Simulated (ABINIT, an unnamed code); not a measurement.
Two runs on AlN (P6_3mc).

The database entry behind the starting cell differs from later determinations by our own check (inner coordinate u about 0.002 short), so it need not match the best structure at ambient conditions.

Symmetry: P6_3mc, No. 186, hexagonal system. Conventional cell: a = 3.113 Å, b = 3.113 Å, c = 4.981 Å, α = 90.00°, β = 90.00°, γ = 120.00°. Nearest to Al lie 4 N at 1.89 Å. Nearest to N lie 4 Al at 1.89 Å. Farther neighbours and most contacts between anions are not listed.

```xyz
4
Lattice="3.1130 0.0000 0.0000 -1.5565 2.6959 0.0000 0.0000 0.0000 4.9810" Properties=species:S:1:pos:R:3 pbc="T T T"
Al    0.0000    1.7973    0.0000
Al    1.5565    0.8986    2.4905
N     0.0000    1.7973    1.8928
N     1.5565    0.8986    4.3833
```

The cell and positions come from the Crystallography Open Database and are kept as given unless a step says otherwise.

The first (ABINIT, G0W0 on LDA, norm-conserving files, 3×3×2 mesh, 58 bands, screening to 141.5 eV, Godby-Needs plasmon pole) moved the gap on the mesh from 4.26 eV to 5.59 eV.

What gap does the second give (ABINIT, G0W0 on LDA, norm-conserving files, 3×3×2 mesh, 58 bands, screening to 141.5 eV, contour deformation)?

5.62 eV, that is +0.03 eV from the first. These two treatments agree here; that need not hold for other pole counts or grids.

In the G0W0 run levels were corrected at 1 k point alone, so a gap called «on the mesh» is the least over those, and an edge elsewhere would be missed.

The 3×3×2 mesh is coarse for this cell, which bears on the long-range parts of exchange and screening.

Wall times in the study that this comes from, which may hold more runs than are used here (ABINIT, LDA, AlN, 4 atoms, cutoff 36 Ha), all on 1 thread of Arm Neoverse V2, shared host:

| run | k-mesh | bands | screening cutoff | frequencies | wall time |
| --- | --- | --- | --- | --- | --- |
| SCF | 6×6×4 | – | – | – | 19 s |
| states at fixed density | 3×3×2 | 144 | – | – | 62 s |
| screening | 3×3×2 | 58 | 5.2 Ha | plasmon pole | 8.5 s |
| G0W0 self-energy | 3×3×2 | 58 | 5.2 Ha | plasmon pole | 3.3 s |
| screening | 3×3×2 | 58 | 5.2 Ha | – | 10 s |
| G0W0 self-energy | 3×3×2 | 58 | 5.2 Ha | contour deformation | 2.9 s |

Each time is that of one step. Some steps read the files of earlier runs, which need not all be listed here.

[Paths, hosts, dates, memory and timing lines, banners, echoed tables and standing remarks are left out of the program output.]

[Logs are printed without paths, hosts, clocks, repeated set-up lines and the standing remarks that a program may print on its own settings, such as how far it seeks lower states.]

[Runs of the session that timed out or met a known fault of the program may be left out.]

[Hosts, paths, dates, database ids (printed as entryN), source tags and the programs' standing remarks are cut or masked in the printed files.]

[G0W0 gaps are taken among the corrected bands and points alone; a level outside them can change the order at an edge.]

[Where the unnamed code stands beside ABINIT at settings called matched, ABINIT's density can come from a denser mesh and the files from another edition; pairs whose starting gaps differed by over 0.03 eV were left out, so agreement reads better than it is.]
